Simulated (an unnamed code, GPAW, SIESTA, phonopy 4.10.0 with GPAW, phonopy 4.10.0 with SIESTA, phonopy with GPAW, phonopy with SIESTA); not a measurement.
**ZnS (F-43m): modes at Γ in several programs**

Is this structure of ZnS (F-43m) stable at the zone centre, and do the programs agree?

Main program and level: GPAW 26.7.0; DFT LDA, scalar-relativistic, plane waves, GPAW PAW setups (first level).

This is a report of a sequence of runs, with most program output left out.

The database entry behind the starting cell differs from later determinations by our own check (about 0.1 % short), so it need not match the best structure at ambient conditions.

**1. The structure**

It takes space group F-43m (No. 216, cubic). Conventional cell: a = 5.404 Å, b = 5.404 Å, c = 5.404 Å, α = 90.00°, β = 90.00°, γ = 90.00°. Nearest to Zn lie 4 S at 2.34 Å. Nearest to S lie 4 Zn at 2.34 Å. Farther neighbours and most contacts between anions are not listed.

**2. A first look**

A cheap run with smearing and empty bands tells whether the crystal has a gap, which sets the smearing width and the k meshes later on.

This step: DFT LDA, scalar-relativistic, plane waves, PAW (unnamed code).

The input, input.yaml:

```yaml
crystal:
  lattice:
    - [0.0, 2.702, 2.702]
    - [2.702, 0.0, 2.702]
    - [2.702, 2.702, 0.0]
  atoms:
    - { symbol: Zn, position: [0.25, 0.25, 0.25] }
    - { symbol: S, position: [0.0, 0.0, 0.0] }
kpoints:
  mp_grid: { grid: [6, 6, 6] }
hamiltonian:
  xc: lda
scf:
  occupations: { method: gaussian, width: 0.1 }
output:
  forces: true
  stress: true
  eigenvalues: true
```

Launch:

```
> dft run input.yaml --threads 4 --pin off --max-ram 9216MiB --backend cpu --events-out ev --progress --plain --runs-dir out
```

Run time: 0.24 s. Hardware: 4 threads of AMD EPYC 9R45, shared host; peak memory 0.34 GiB.

Worked out from the results:

```yaml
pressure: -4.533 GPa
gap_on_the_k_mesh: 1.856 eV
volume_per_atom: 19.73 Å³
```

A gap of 1.9 eV opens on this mesh, so the crystal is taken as an insulator; the start stands at -4.5 GPa.

**3. Relaxing the cell, GPAW LDA**

A level has its own equilibrium cell, which is sought here; levels that aren't relaxed below take the first one's cell. Plane waves don't move with the atoms and converge with the cutoff; the PAW setups add fixed atomic parts.

This step: DFT LDA, scalar-relativistic, plane waves, GPAW PAW setups (GPAW 26.7.0).

The input, relax.py:

```python
import os
import numpy as np
from ase.io import read, write
from gpaw import GPAW, PW, FermiDirac
from ase.constraints import FixSymmetry
from ase.optimize import BFGS
from ase.filters import FrechetCellFilter

def calculator(label):
    return GPAW(mode=PW(650), xc='LDA', kpts={'size': (8, 8, 8), 'gamma': True}, occupations=FermiDirac(0.01),
                convergence={'forces': 1e-4, 'density': 1e-7}, maxiter=200, txt=label + '.txt')

atoms = read('POSCAR')
atoms.set_constraint(FixSymmetry(atoms, symprec=1e-3))
atoms.calc = calculator('relax')
opt = BFGS(FrechetCellFilter(atoms), trajectory='relax.traj')
if not opt.run(fmax=0.002, steps=80):
    raise RuntimeError('relaxation not converged')
print('cell', atoms.cell.cellpar().round(4), 'volume per atom', round(atoms.get_volume() / len(atoms), 4))
```

The input, POSCAR:

```
Zn S 
 1.0000000000000000
     0.0000000000000000    2.7020000000000000    2.7020000000000000
     2.7020000000000000    0.0000000000000000    2.7020000000000000
     2.7020000000000000    2.7020000000000000    0.0000000000000000
 Zn  S  
   1   1
Direct
  0.2500000000000000  0.2500000000000000  0.2500000000000000
  0.0000000000000000  0.0000000000000000 -0.0000000000000000
```

Launch:

```
> mpirun -n 4 gpaw python relax.py
```

Relaxation path:

| step | energy less that of the first step (eV) | volume (Å³) |
| --- | --- | --- |
| 1 | 0.0000 | 39.45 |
| 2 | -0.0140 | 38.95 |
| 3 | -0.0393 | 36.80 |
| 4 | -0.0396 | 36.98 |
| 5 | -0.0396 | 36.97 |

| conventional cell, symmetrised | before | after | change |
| --- | --- | --- | --- |
| a (Å) | 5.404 | 5.288 | -2.1 % |
| b (Å) | 5.404 | 5.288 | -2.1 % |
| c (Å) | 5.404 | 5.288 | -2.1 % |
| volume (Å³/atom) | 19.73 | 18.48 | -6.3 % |

The relaxed structure:

```xyz
2
Lattice="0.0000 2.6441 2.6441 2.6441 0.0000 2.6441 2.6441 2.6441 0.0000" Properties=species:S:1:pos:R:3 pbc="T T T"
Zn    1.3220    1.3220    1.3220
S     0.0000    0.0000    0.0000
```

Worked out from the results:

* volume per atom: 18.48 Å³

The cutoff is raised for this step, since the stress converges more slowly than the forces and a low one would shrink the cell.

**4. Displaced cells, GPAW LDA (own cell)**

At the zone centre all cells move alike, so single atoms of the unit cell are moved, by 0.02 Å along the few directions that symmetry leaves unlike.

The input, forces.py:

```python
import os
import numpy as np
from ase.io import read, write
from gpaw import GPAW, PW, FermiDirac
from glob import glob
from ase.parallel import parprint, world

def calculator(label):
    return GPAW(mode=PW(600), xc='LDA', kpts={'size': (8, 8, 8), 'gamma': True}, occupations=FermiDirac(0.01),
                convergence={'forces': 1e-4, 'density': 1e-7}, maxiter=200, txt=label + '.txt')

forces = []
for name in sorted(glob('POSCAR-*')):
    atoms = read(name, format='vasp')
    atoms.calc = calculator(name.replace('POSCAR', 'disp'))
    forces.append(atoms.get_forces())
    parprint(name, 'energy', round(atoms.get_potential_energy(), 6), 'eV  largest force', round(float(abs(forces[-1]).max()), 5), 'eV/A', flush=True)
if world.rank == 0:
    np.save('forces.npy', np.array(forces))
```

The input, POSCAR:

```
Zn S 
 1.0000000000000000
     0.0000000000000000    2.6440591000000002    2.6440590999999989
     2.6440590999999998    0.0000000000000000    2.6440590999999993
     2.6440590999999998    2.6440591000000007    0.0000000000000000
 Zn  S  
   1   1
Direct
  0.2500000000000000  0.2499999999999999  0.2500000000000001
  0.0000000000000000  0.0000000000000000 -0.0000000000000000
```

The input, displace.py:

```python
import phonopy
from phonopy.interface.calculator import read_crystal_structure, write_supercells_with_displacements

cell, info = read_crystal_structure('POSCAR', interface_mode='vasp')
ph = phonopy.Phonopy(cell, supercell_matrix=[1, 1, 1], primitive_matrix='P')
ph.generate_displacements(distance=0.02)
write_supercells_with_displacements('vasp', ph.supercell, ph.supercells_with_displacements)
ph.save('phonopy_disp.yaml')
print(len(ph.supercells_with_displacements), 'displaced supercells of', len(ph.supercell), 'atoms')
```

Launch:

```
> python displace.py
> mpirun -n 4 gpaw python forces.py
```

Worked out from the results:

| Item | Value |
| --- | --- |
| net force left over, by displaced cell | 0, 0 eV/Å |

The largest force component is 0.095 eV/Å.

**5. From forces to phonons, GPAW LDA (own cell)**

Forces over shifts give the constants, symmetry fills in the rest, and the drift of the forces is removed so that the acoustic modes vanish at Γ.

The input, phonons.py:

```python
import numpy as np
import phonopy

ph = phonopy.load('phonopy_disp.yaml', produce_fc=False, is_nac=False)
f = np.load('forces.npy')
ph.forces = f - f.mean(axis=1, keepdims=True)
ph.produce_force_constants()
ph.symmetrize_force_constants()
ph.run_qpoints([[0, 0, 0]])
print('THz', np.round(ph.qpoints.frequencies[0], 3))
ph.set_irreps([0, 0, 0], degeneracy_tolerance=0.05)
ph.show_irreps()
```

Launch:

```
> python phonons.py
```

Worked out from the results:

| Property | Result |
| --- | --- |
| highest optical zone-centre mode (no LO-TO term) | 291.6 cm⁻¹ |
| lowest optical zone-centre mode | 291.6 cm⁻¹ |

No LO-TO term; unit eigenvectors of the mass-weighted matrix. The modes at Γ (shares of kinetic energy by element, %):

| mode | frequency (cm⁻¹) | symmetry | Zn % | S % |
| --- | --- | --- | --- | --- |
| 1 | 0.0 | T2 | 67 | 33 |
| 2 | 0.0 | T2 | 67 | 33 |
| 3 | 0.0 | T2 | 67 | 33 |
| 4 | 291.6 | T2 | 33 | 67 |
| 5 | 291.6 | T2 | 33 | 67 |
| 6 | 291.6 | T2 | 33 | 67 |

Displacements in mode 5 (291.6 cm⁻¹), the largest set to 1:
```
Zn1  0.00 -0.49  0.00
S2   0.00  1.00  0.00
```

The lowest optical mode at Γ lies at 292 cm⁻¹.

**6. The level's own cell, SIESTA LDA DZP**

A level has its own equilibrium cell, which is sought here; levels that aren't relaxed below take the first one's cell. Strictly confined atomic orbitals (DZP) keep the basis small; forces then carry an error of the basis and a ripple from the real-space grid.

This step: DFT LDA, numerical atomic orbitals (DZP), PseudoDojo norm-conserving pseudopotentials converted to PSML (SIESTA 5.4.2).

The input, relax.py:

```python
import os
import numpy as np
from ase.io import read, write
from ase.units import Rydberg
from ase.calculators.siesta import Siesta
from ase.calculators.siesta.parameters import Species
from ase.constraints import FixSymmetry
from ase.optimize import BFGS
from ase.filters import FrechetCellFilter

def calculator(label):
    return Siesta(label='siesta', directory=label, command='mpirun -n 4 siesta < PREFIX.fdf > PREFIX.out', xc='PW92', basis_set='DZP',
                  energy_shift=0.005 * Rydberg, mesh_cutoff=800 * Rydberg, spin='non-polarized', pseudo_path=os.path.abspath('pseudo'), symlink_pseudos=True,
                  species=[Species(symbol=e, basis_set='DZP', pseudopotential=e + '.psml') for e in ['Zn', 'S']],
                  fdf_arguments={'kgrid.MonkhorstPack': ['8 0 0 0.0', '0 8 0 0.0', '0 0 8 0.0'], 'SCF.DM.Tolerance': 1e-6, 'MaxSCFIterations': 200, 'SCF.MustConverge': True,
                                 'ElectronicTemperature': '0.01 eV', 'SCF.Mixer.Weight': 0.2, 'SCF.Mixer.History': 8, 'Diag.ParallelOverK': True,
                                 'Grid.CellSampling': ['0.5 0.5 0.0', '0.5 0.0 0.5', '0.0 0.5 0.5']})

atoms = read('POSCAR')
atoms.set_constraint(FixSymmetry(atoms, symprec=1e-3))
atoms.calc = calculator('relax')
opt = BFGS(FrechetCellFilter(atoms), trajectory='relax.traj')
if not opt.run(fmax=0.002, steps=80):
    raise RuntimeError('relaxation not converged')
print('cell', atoms.cell.cellpar().round(4), 'volume per atom', round(atoms.get_volume() / len(atoms), 4))
```

POSCAR is that of step 4.

Launch:

```
> python relax.py
```

Relaxation path:

| step | energy less that of the first step (eV) | largest force (eV/Å) | volume (Å³) |
| --- | --- | --- | --- |
| 1 | 0.0000 | 0.0007 | 36.97 |
| 2 | -0.0025 | 0.0005 | 37.17 |
| 3 | -0.0060 | 0.0008 | 37.85 |
| 4 | -0.0060 | 0.0008 | 37.87 |

| conventional cell, symmetrised | before | after | change |
| --- | --- | --- | --- |
| a (Å) | 5.288 | 5.331 | +0.8 % |
| b (Å) | 5.288 | 5.331 | +0.8 % |
| c (Å) | 5.288 | 5.331 | +0.8 % |
| volume (Å³/atom) | 18.48 | 18.94 | +2.4 % |

The relaxed structure:

```cif
data_structure
_symmetry_space_group_name_H-M 'P 1'
_symmetry_Int_Tables_number 1
_cell_length_a 3.7695
_cell_length_b 3.7695
_cell_length_c 3.7695
_cell_angle_alpha 60.000
_cell_angle_beta 60.000
_cell_angle_gamma 60.000
_cell_volume 37.87
loop_
_atom_site_label
_atom_site_type_symbol
_atom_site_fract_x
_atom_site_fract_y
_atom_site_fract_z
_atom_site_occupancy
Zn1 Zn 0.25000 0.25000 0.25000 1
S2 S 0.00000 0.00000 0.00000 1
```

Worked out from the results:

```yaml
volume_per_atom: 18.94 Å³
```

Its volume is 2.4 % above that of the first level.

**7. Displaced cells, SIESTA LDA DZP (own cell)**

The input, forces.py:

```python
import os
import numpy as np
from ase.io import read, write
from ase.units import Rydberg
from ase.calculators.siesta import Siesta
from ase.calculators.siesta.parameters import Species
from glob import glob

def calculator(label):
    return Siesta(label='siesta', directory=label, command='mpirun -n 4 siesta < PREFIX.fdf > PREFIX.out', xc='PW92', basis_set='DZP',
                  energy_shift=0.005 * Rydberg, mesh_cutoff=800 * Rydberg, spin='non-polarized', pseudo_path=os.path.abspath('pseudo'), symlink_pseudos=True,
                  species=[Species(symbol=e, basis_set='DZP', pseudopotential=e + '.psml') for e in ['Zn', 'S']],
                  fdf_arguments={'kgrid.MonkhorstPack': ['8 0 0 0.0', '0 8 0 0.0', '0 0 8 0.0'], 'SCF.DM.Tolerance': 1e-6, 'MaxSCFIterations': 200, 'SCF.MustConverge': True,
                                 'ElectronicTemperature': '0.01 eV', 'SCF.Mixer.Weight': 0.2, 'SCF.Mixer.History': 8, 'Diag.ParallelOverK': True,
                                 'Grid.CellSampling': ['0.5 0.5 0.0', '0.5 0.0 0.5', '0.0 0.5 0.5']})

forces = []
for name in sorted(glob('POSCAR-*')):
    atoms = read(name, format='vasp')
    atoms.calc = calculator(name.replace('POSCAR', 'disp'))
    forces.append(atoms.get_forces())
    print(name, 'energy', round(atoms.get_potential_energy(), 6), 'eV  largest force', round(float(abs(forces[-1]).max()), 5), 'eV/A', flush=True)
np.save('forces.npy', np.array(forces))
```

The input, POSCAR:

```
Zn S 
 1.0000000000000000
     0.0000000000000000    2.6654270999999992    2.6654270999999992
     2.6654270999999996    0.0000000000000000    2.6654270999999992
     2.6654270999999996    2.6654270999999992    0.0000000000000000
 Zn  S  
   1   1
Direct
  0.2500000000000000  0.2500000000000001  0.2500000000000000
  0.0000000000000000  0.0000000000000000 -0.0000000000000000
```

displace.py is that of step 4.

Launch:

```
> python displace.py
> python forces.py
```

Numbers from this step:

```
net force left over, by displaced cell : 4.40e-4, 8.00e-4 eV/Å
```

The largest force component is 0.10 eV/Å.

**8. Force constants by phonopy, SIESTA LDA DZP (own cell)**

phonons.py is that of step 5.

Launch:

```
> python phonons.py
```

Numbers from this step:

- highest optical zone-centre mode (no LO-TO term): 305.0 cm⁻¹
- lowest optical zone-centre mode: 305.0 cm⁻¹

No LO-TO term; unit eigenvectors of the mass-weighted matrix. The modes at Γ (shares of kinetic energy by element, %):

| mode | frequency (cm⁻¹) | symmetry | Zn % | S % |
| --- | --- | --- | --- | --- |
| 1 | 0.0 | T2 | 67 | 33 |
| 2 | 0.0 | T2 | 67 | 33 |
| 3 | 0.0 | T2 | 67 | 33 |
| 4 | 305.0 | T2 | 33 | 67 |
| 5 | 305.0 | T2 | 33 | 67 |
| 6 | 305.0 | T2 | 33 | 67 |

The highest optical mode goes from 292 cm⁻¹ in the first level to 305 cm⁻¹, in a cell 2.4 % larger.

**9. Side by side: GPAW LDA 600 (own cell) and SIESTA LDA DZP (own cell)**

Both runs label their modes, so like is set beside like.

Numbers from this step:

- root-mean-square difference: 13.4 cm⁻¹
- largest difference: 13.4 cm⁻¹

Optical modes, paired by symmetry label. Frequencies side by side, by row:

| q (reciprocal lattice) | mode | GPAW LDA 600 (own cell) (cm⁻¹) | SIESTA LDA DZP (own cell) (cm⁻¹) |
| --- | --- | --- | --- |
| 0 0 0 | 4 | 291.6 | 305 |
| 0 0 0 | 5 | 291.6 | 305 |
| 0 0 0 | 6 | 291.6 | 305 |

The largest difference on the solved modes is 13.4 cm⁻¹, 4.6 % of the first level's highest frequency, on a mode that goes from 292 to 305 cm⁻¹.

**10. The ladder**

Results are set side by side.

Optical modes at the zone centre, no LO-TO term. Levels:

| level | volume (Å³/atom) | highest (cm⁻¹) | median (cm⁻¹) | lowest optical (cm⁻¹) | imaginary modes |
| --- | --- | --- | --- | --- | --- |
| GPAW LDA 600 (own cell) | 18.48 | 291.6 | 291.6 | 291.6 | 0 |
| SIESTA LDA DZP (own cell) | 18.94 | 305 | 305 | 305 | 0 |

The highest mode spans 291.6 to 305.0 cm⁻¹ over the rows.

**11. What came out**

```json
{
 "space group after relaxation": "F-43m",
 "highest and lowest optical mode, GPAW LDA 600 (own cell)": "292 and 292 cm⁻¹",
 "highest and lowest optical mode, SIESTA LDA DZP (own cell)": "305 and 305 cm⁻¹",
 "highest optical zone-centre mode (no LO-TO term) (first level)": "291.6 cm⁻¹"
}
```

**Reading.** With GPAW LDA the optical modes of ZnS at the zone centre lie at 292 cm⁻¹, so it is stable at Γ. Without the LO-TO term the highest polar mode is the transverse one. Each in its own relaxed cell, SIESTA LDA DZP misses GPAW LDA 600 by 4.6 % of its highest frequency (root mean square). No row of the table has an imaginary mode at the zone centre; other wavevectors were not solved. No LO-TO term was added to the displaced-cell results, so polar modes near Γ lack their splitting. These are harmonic frequencies at zero temperature: anharmonic shifts and linewidths and thermal expansion are left out.

[Host names and launcher messages were left out of these logs when they were recorded.]

[Logs are printed without paths, hosts, clocks, repeated set-up lines and the standing remarks that a program may print on its own settings, such as how far it seeks lower states.]

[Hosts, paths, dates, database ids (printed as entryN), source tags and the programs' standing remarks are cut or masked in the printed files.]
